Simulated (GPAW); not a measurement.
# Core-hole calculation of the Se K edge in MgSe (P6_3mc), part 2 of 2

Aim: the near-edge shape at the Se K edge of MgSe (P6_3mc), and what the core hole does to it.

GPAW 26.7.0; X-ray absorption from dipole matrix elements to empty bands, plane-wave PAW LDA.

So far. Step 3 (Spectrum without a core hole, Se atom 1): Main maxima below 30 eV (height): 5.6 eV (1.53), 12.4 eV (1.10), 17.2 eV (1.23) and 23.2 eV (1.09). A K edge sees empty p states on the absorber. Step 5 (Spectrum with FCH, Se atom 1): Main maxima below 30 eV (height): 4.4 eV (1.64) and 15.6 eV (1.16). 

## Step 7: Spectrum with FCH, Se atom 1

A smaller cell brings the holes closer; here they are 4.2 Å apart.

Changed against the first core-hole run: supercell atoms from 12 to 4; the field's mesh follows (3×3×3 to 5×5×3).

Input file xas.py:

```python
import numpy as np
from ase import Atoms
from ase.parallel import parprint, paropen
from gpaw import GPAW, PW, FermiDirac, Mixer, MixerDif, setup_paths
from gpaw.test import gen
setup_paths.insert(0, '.')
gen('Se', name='fch1s', xcname='LDA', corehole=(1, 0, 1), write_xml=True)
from gpaw.mpi import world
world.barrier()

atoms = Atoms('Se2Mg2',
    cell=[[4.22146721, 0, 0],
     [2.11073361, 3.65589785, 0],
     [0, 0, 6.81671783]],
    scaled_positions=[[0.66666667, 0.66666667, 0.37668776],
     [0.33333333, 0.33333333, 0.87668776],
     [0.66666667, 0.66666667, 0.99831224],
     [0.33333333, 0.33333333, 0.49831224]],
    pbc=True)
atoms.calc = calc = GPAW(legacy_gpaw=True, mode=PW(430, force_complex_dtype=True), xc='LDA', setups={0: 'fch1s'},
    kpts={'size': (5, 5, 3), 'gamma': True}, occupations=FermiDirac(0.02),
    charge=0, mixer=Mixer(0.1, 5, 50), maxiter=150,
    convergence={'density': 0.0001, 'eigenstates': 1e-6}, txt='scf.txt')
energy = atoms.get_potential_energy() + calc.get_reference_energy()
ef = calc.get_fermi_level()
out = dict(energy=energy, fermi=ef, forces=atoms.get_forces().tolist())
parprint(f'all-electron energy {energy:.4f} eV, Fermi level {ef:.4f} eV')
ev = np.array([[calc.get_eigenvalues(k, s) for k in range(len(calc.get_ibz_k_points()))] for s in range(calc.get_number_of_spins())])
out['homo'], out['lumo'], out['counts'] = ev[ev < ef].max(), ev[ev > ef].min(), sorted(set((ev < ef).sum((0, 2)).tolist()))
out['filled'] = (ev[:, 0] < ef).sum(1).tolist()

from ase.units import Ha
from gpaw.xas import dipole_matrix_elements
nb = int(calc.get_number_of_electrons() / 2) + 66
top, nb = nb, nb + 8 + nb // 12
nscf = calc.fixed_density(kpts={'size': (5, 5, 3), 'gamma': True}, nbands=nb,
    convergence={'bands': top, 'eigenstates': 5e-3}, maxiter=60, txt='nscf.txt')
cell = atoms.cell.array
ops = [cell.T @ U.T @ np.linalg.inv(cell.T) for U in nscf.wfs.kd.symmetry.op_scc]
filled = [16]  # bands filled in the ground state, by spin
E = np.arange(-6, 34, 0.1)
fwhm = np.interp(E, [4, 25], [2.33, 3.5])
Y, X, zero, highest = 0, 0, 1e9, 1e9
for spin in range(nscf.get_number_of_spins()):
    wfs = nscf.wfs
    mine = wfs.bd.get_slice()  # this rank's bands
    A = dipole_matrix_elements(wfs.setups[0])
    eps = np.zeros((wfs.kd.nibzkpts, nb))
    d = np.zeros((3, A.shape[1], wfs.kd.nibzkpts, nb), complex)
    for kpt in wfs.kpt_u:
        if kpt.s == spin and 0 in kpt.P_ani:
            eps[kpt.k, mine] = kpt.eps_n * Ha
            d[:, :, kpt.k, mine] = (kpt.weight * wfs.nspins / 2) ** 0.5 * np.inner(A, kpt.P_ani[0])
    world.sum(eps)
    world.sum(d)
    T = np.einsum('amkn,bmkn->abkn', d, d.conj()).real
    T = sum(np.einsum('ai,ijkn,bj->abkn', R, T, R) for R in ops) / len(ops)
    empty = np.ones_like(eps, bool) & (np.arange(nb) >= filled[spin])
    zero, highest = min(zero, eps[empty].min()), min(highest, eps[:, top - 1].min())
    lines = [(eps, T, empty)] if spin == 0 else lines + [(eps, T, empty)]
for eps, T, empty in lines:
    f = np.einsum('aakn->akn', T).reshape(3, -1)
    x = eps.ravel() - zero
    w = np.interp(x, E, fwhm) / 2.35482
    g = np.exp(-0.5 * ((E[:, None] - x) / w) ** 2) / (w * (2 * np.pi) ** 0.5)
    Y = Y + (f * empty.ravel()) @ g.T
    X = X + (f * ~empty.ravel()) @ g.T
out.update(E=E.round(2).tolist(), xas=Y.tolist(), xes=X.tolist(), zero=zero, valid=highest - zero, nk=len(eps), nb=nb)
for i in range(0, len(E), 10):
    parprint(f'{E[i]:7.2f}', *(f'{v:10.3e}' for v in Y[:, i]))
import json
with paropen('out.json', 'w') as f:
    json.dump(out, f)
```

On the command line:

```
$ OMP_NUM_THREADS=1 mpirun -n 4 gpaw python xas.py
```

It took 26 s on 4 MPI ranks of Intel Xeon Platinum 8488C (Sapphire Rapids), shared host; peak memory 0.26 GiB; 1.7 min of CPU time.

These settings depart from the first run's and aren't meant as converged.

Against the first run the r.m.s. difference is 9 %. The highest intensity below 24 eV goes from 4.4 eV (1.64) to 5.4 eV (1.49).

```
E (eV)  first run  this run
  -2.0       0.00      0.00
  -0.5       0.02      0.03
   1.0       0.30      0.27
   2.5       1.04      0.93
   4.0       1.60      1.37
   5.5       1.47      1.49
   7.0       1.00      1.17
   8.5       0.78      0.75
  10.0       0.74      0.79
  11.5       0.93      1.02
  13.0       1.01      0.97
  14.5       1.10      1.06
  16.0       1.16      1.28
  17.5       1.02      1.12
  19.0       0.95      0.88
  20.5       0.96      0.98
  22.0       0.96      1.07
  23.5       0.88      0.90
  25.0       0.77      0.76
  26.5       0.68      0.69
  28.0       0.63      0.68
  29.5       0.63      0.69
  31.0       0.68      0.70
```

## Step 8: Supercell without a hole, the energy reference

The cell, mesh and cutoff change for the next run, so it gets a reference energy of its own.

Input file scf.py:

```python
import numpy as np
from ase import Atoms
from ase.parallel import parprint, paropen
from gpaw import GPAW, PW, FermiDirac, Mixer, MixerDif, setup_paths
from gpaw.test import gen
setup_paths.insert(0, '.')
gen('Se', name='nch1s', xcname='LDA', corehole=(1, 0, 0), write_xml=True)
from gpaw.mpi import world
world.barrier()

atoms = Atoms('Se6Mg6',
    cell=[[6.33220082, 3.65589785, 0],
     [6.33220082, -3.65589785, 0],
     [-4.22146721, 0, -6.81671783]],
    scaled_positions=[[0.20777075, 0.54110408, 0.62331224],
     [0.54110408, 0.87443741, 0.62331224],
     [0.87443741, 0.20777075, 0.62331224],
     [0.04110408, 0.70777075, 0.12331224],
     [0.37443741, 0.04110408, 0.12331224],
     [0.70777075, 0.37443741, 0.12331224],
     [0.00056259, 0.33389592, 0.00168776],
     [0.33389592, 0.66722925, 0.00168776],
     [0.66722925, 0.00056259, 0.00168776],
     [0.16722925, 0.83389592, 0.50168776],
     [0.50056259, 0.16722925, 0.50168776],
     [0.83389592, 0.50056259, 0.50168776]],
    pbc=True)
atoms.calc = calc = GPAW(legacy_gpaw=True, mode=PW(600, force_complex_dtype=True), xc='LDA', setups={0: 'nch1s'},
    kpts={'size': (3, 3, 3), 'gamma': True}, occupations=FermiDirac(0.02),
    charge=0, mixer=Mixer(0.1, 5, 50), maxiter=150,
    convergence={'density': 0.0001, 'eigenstates': 1e-6}, txt='scf.txt')
energy = atoms.get_potential_energy() + calc.get_reference_energy()
ef = calc.get_fermi_level()
out = dict(energy=energy, fermi=ef, forces=atoms.get_forces().tolist())
parprint(f'all-electron energy {energy:.4f} eV, Fermi level {ef:.4f} eV')
ev = np.array([[calc.get_eigenvalues(k, s) for k in range(len(calc.get_ibz_k_points()))] for s in range(calc.get_number_of_spins())])
out['homo'], out['lumo'], out['counts'] = ev[ev < ef].max(), ev[ev > ef].min(), sorted(set((ev < ef).sum((0, 2)).tolist()))
out['filled'] = (ev[:, 0] < ef).sum(1).tolist()
import json
with paropen('out.json', 'w') as f:
    json.dump(out, f)
```

On the command line:

```
$ OMP_NUM_THREADS=1 mpirun -n 4 gpaw python scf.py
```

Wall time 48 s (4 MPI ranks); peak memory 0.39 GiB.

Reference energy: -428717.634 eV with the cores included.

## Step 9: Spectrum with FCH, Se atom 1

A test of how far the result depends on this setting.

Changed against the first core-hole run: cutoff (eV) to 600.

xas.py: that of step 7 with these lines changed.

```diff
@@ -10,13 +10,21 @@
 
-atoms = Atoms('Se2Mg2',
-    cell=[[4.22146721, 0, 0],
-     [2.11073361, 3.65589785, 0],
-     [0, 0, 6.81671783]],
-    scaled_positions=[[0.66666667, 0.66666667, 0.37668776],
-     [0.33333333, 0.33333333, 0.87668776],
-     [0.66666667, 0.66666667, 0.99831224],
-     [0.33333333, 0.33333333, 0.49831224]],
+atoms = Atoms('Se6Mg6',
+    cell=[[6.33220082, 3.65589785, 0],
+     [6.33220082, -3.65589785, 0],
+     [-4.22146721, 0, -6.81671783]],
+    scaled_positions=[[0.20777075, 0.54110408, 0.62331224],
+     [0.54110408, 0.87443741, 0.62331224],
+     [0.87443741, 0.20777075, 0.62331224],
+     [0.04110408, 0.70777075, 0.12331224],
+     [0.37443741, 0.04110408, 0.12331224],
+     [0.70777075, 0.37443741, 0.12331224],
+     [0.00056259, 0.33389592, 0.00168776],
+     [0.33389592, 0.66722925, 0.00168776],
+     [0.66722925, 0.00056259, 0.00168776],
+     [0.16722925, 0.83389592, 0.50168776],
+     [0.50056259, 0.16722925, 0.50168776],
+     [0.83389592, 0.50056259, 0.50168776]],
     pbc=True)
-atoms.calc = calc = GPAW(legacy_gpaw=True, mode=PW(430, force_complex_dtype=True), xc='LDA', setups={0: 'fch1s'},
-    kpts={'size': (5, 5, 3), 'gamma': True}, occupations=FermiDirac(0.02),
+atoms.calc = calc = GPAW(legacy_gpaw=True, mode=PW(600, force_complex_dtype=True), xc='LDA', setups={0: 'fch1s'},
+    kpts={'size': (3, 3, 3), 'gamma': True}, occupations=FermiDirac(0.02),
     charge=0, mixer=Mixer(0.1, 5, 50), maxiter=150,
@@ -33,5 +41,5 @@
 from gpaw.xas import dipole_matrix_elements
-nb = int(calc.get_number_of_electrons() / 2) + 66
+nb = int(calc.get_number_of_electrons() / 2) + 190
 top, nb = nb, nb + 8 + nb // 12
-nscf = calc.fixed_density(kpts={'size': (5, 5, 3), 'gamma': True}, nbands=nb,
+nscf = calc.fixed_density(kpts={'size': (3, 3, 3), 'gamma': True}, nbands=nb,
     convergence={'bands': top, 'eigenstates': 5e-3}, maxiter=60, txt='nscf.txt')
@@ -39,3 +47,3 @@
 ops = [cell.T @ U.T @ np.linalg.inv(cell.T) for U in nscf.wfs.kd.symmetry.op_scc]
-filled = [16]  # bands filled in the ground state, by spin
+filled = [48]  # bands filled in the ground state, by spin
 E = np.arange(-6, 34, 0.1)
```

On the command line:

```
$ OMP_NUM_THREADS=1 mpirun -n 4 gpaw python xas.py
```

Wall time 3.3 min (4 MPI ranks); peak memory 0.76 GiB.

```
E (eV)  first run  this run
  -2.0       0.00      0.00
  -1.0       0.01      0.01
   0.0       0.06      0.06
   1.0       0.30      0.30
   2.0       0.77      0.77
   3.0       1.29      1.29
   4.0       1.60      1.60
   5.0       1.59      1.59
   6.0       1.30      1.31
   7.0       1.00      1.00
   8.0       0.83      0.83
   9.0       0.73      0.73
  10.0       0.74      0.74
  11.0       0.86      0.86
  12.0       0.97      0.97
  13.0       1.01      1.01
  14.0       1.06      1.06
  15.0       1.14      1.14
  16.0       1.16      1.16
  17.0       1.08      1.08
  18.0       0.98      0.98
  19.0       0.95      0.95
  20.0       0.96      0.96
  21.0       0.97      0.97
  22.0       0.96      0.96
  23.0       0.91      0.91
  24.0       0.85      0.85
  25.0       0.77      0.77
  26.0       0.71      0.71
  27.0       0.66      0.66
  28.0       0.63      0.63
  29.0       0.63      0.63
  30.0       0.64      0.64
  31.0       0.68      0.68
  32.0       0.72      0.72
```

The scaled spectrum changes by 0 % r.m.s. The highest intensity below 24 eV stays at 4.4 eV.

The photon energy of the zero moves by -0.00 eV.

## Step 10: With and without the hole

Both curves are counted from their own zero, so only the shift of weight within the empty states shows.

```
E (eV)  no hole   FCH
  -2.0     0.00  0.00
  -1.0     0.01  0.01
   0.0     0.05  0.06
   1.0     0.23  0.30
   2.0     0.60  0.77
   3.0     1.03  1.29
   4.0     1.32  1.60
   5.0     1.50  1.59
   6.0     1.50  1.30
   7.0     1.29  1.00
   8.0     1.05  0.83
   9.0     0.81  0.73
  10.0     0.67  0.74
  11.0     0.82  0.86
  12.0     1.07  0.97
  13.0     1.07  1.01
  14.0     0.96  1.06
  15.0     0.97  1.14
  16.0     1.12  1.16
  17.0     1.23  1.08
  18.0     1.16  0.98
  19.0     1.00  0.95
  20.0     0.91  0.96
  21.0     0.94  0.97
  22.0     1.03  0.96
  23.0     1.09  0.91
  24.0     1.05  0.85
  25.0     0.91  0.77
  26.0     0.74  0.71
  27.0     0.65  0.66
  28.0     0.63  0.63
  29.0     0.65  0.63
  30.0     0.68  0.64
  31.0     0.72  0.68
  32.0     0.72  0.72
```

With each curve scaled to its own mean, the area from −2 to 6 eV with the hole is 6.3 against 5.5, and the centre of weight from −1 to 20 eV moves by -0.3 eV (first and strongest maxima below 20 eV: 5.6 eV (1.53), 12.4 eV (1.10) and 17.2 eV (1.23) without the hole, 4.4 eV (1.64) and 15.6 eV (1.16) with it), a small effect on these measures.

## Step 11: Results

| Property | Result |
| --- | --- |
| absorber and edge | Se K, atom 1 of the ground-state input (counted from 1) |
| surroundings | 4 Mg at 2.57 Å (tetrahedral, site symmetry 3m) |
| highest intensity below 24 eV | 4.4 eV above the zero, height 1.64 |

What this shows: The Se K edge of atom 1, with 4 Mg at 2.57 Å (tetrahedral, site symmetry 3m), has its highest intensity of the first 24 eV at 4.4 eV above the zero, 1.6 times the mean level of the first 20 eV (Gaussian full width 2.33 eV up to 4 eV, rising linearly to 3.5 eV at 25 eV). With each curve scaled to its own mean, the area from −2 to 6 eV with the hole is 6.3 against 5.5, and the centre of weight from −1 to 20 eV moves by -0.3 eV (first and strongest maxima below 20 eV: 5.6 eV (1.53), 12.4 eV (1.10) and 17.2 eV (1.23) without the hole, 4.4 eV (1.64) and 15.6 eV (1.16) with it), a small effect on these measures. A cell with holes 4.2 Å apart changes the curve by 9 % r.m.s. (8 % after the best shift). Changing the cutoff (eV) to 600 alters the shape by 0 % r.m.s., so this setting is converged. The script folds with a Gaussian, whereas the core hole's own line is a Lorentzian, so the onset is too steep and the first peak too high. The mesh is coarse (0.35 Å⁻¹ between points), so small maxima may be mesh ripples. The structure is a computed Materials Project entry and may be a hypothetical form.

[Logs are printed without paths, hosts, clocks, repeated set-up lines and the standing remarks that a program may print on its own settings, such as how far it seeks lower states.]

[Hosts, paths, dates, database ids (printed as entryN), source tags and the programs' standing remarks are cut or masked in the printed files.]

[Lists of maxima count a maximum above −3 eV only where it reaches 4 % of the highest in the window and stands out from its surroundings by 2 % of it (1.5 % where it reaches 55 %); shoulders and weaker maxima are passed over, and of the rest the first, up to two pre-edge ones and the few strongest are named.]
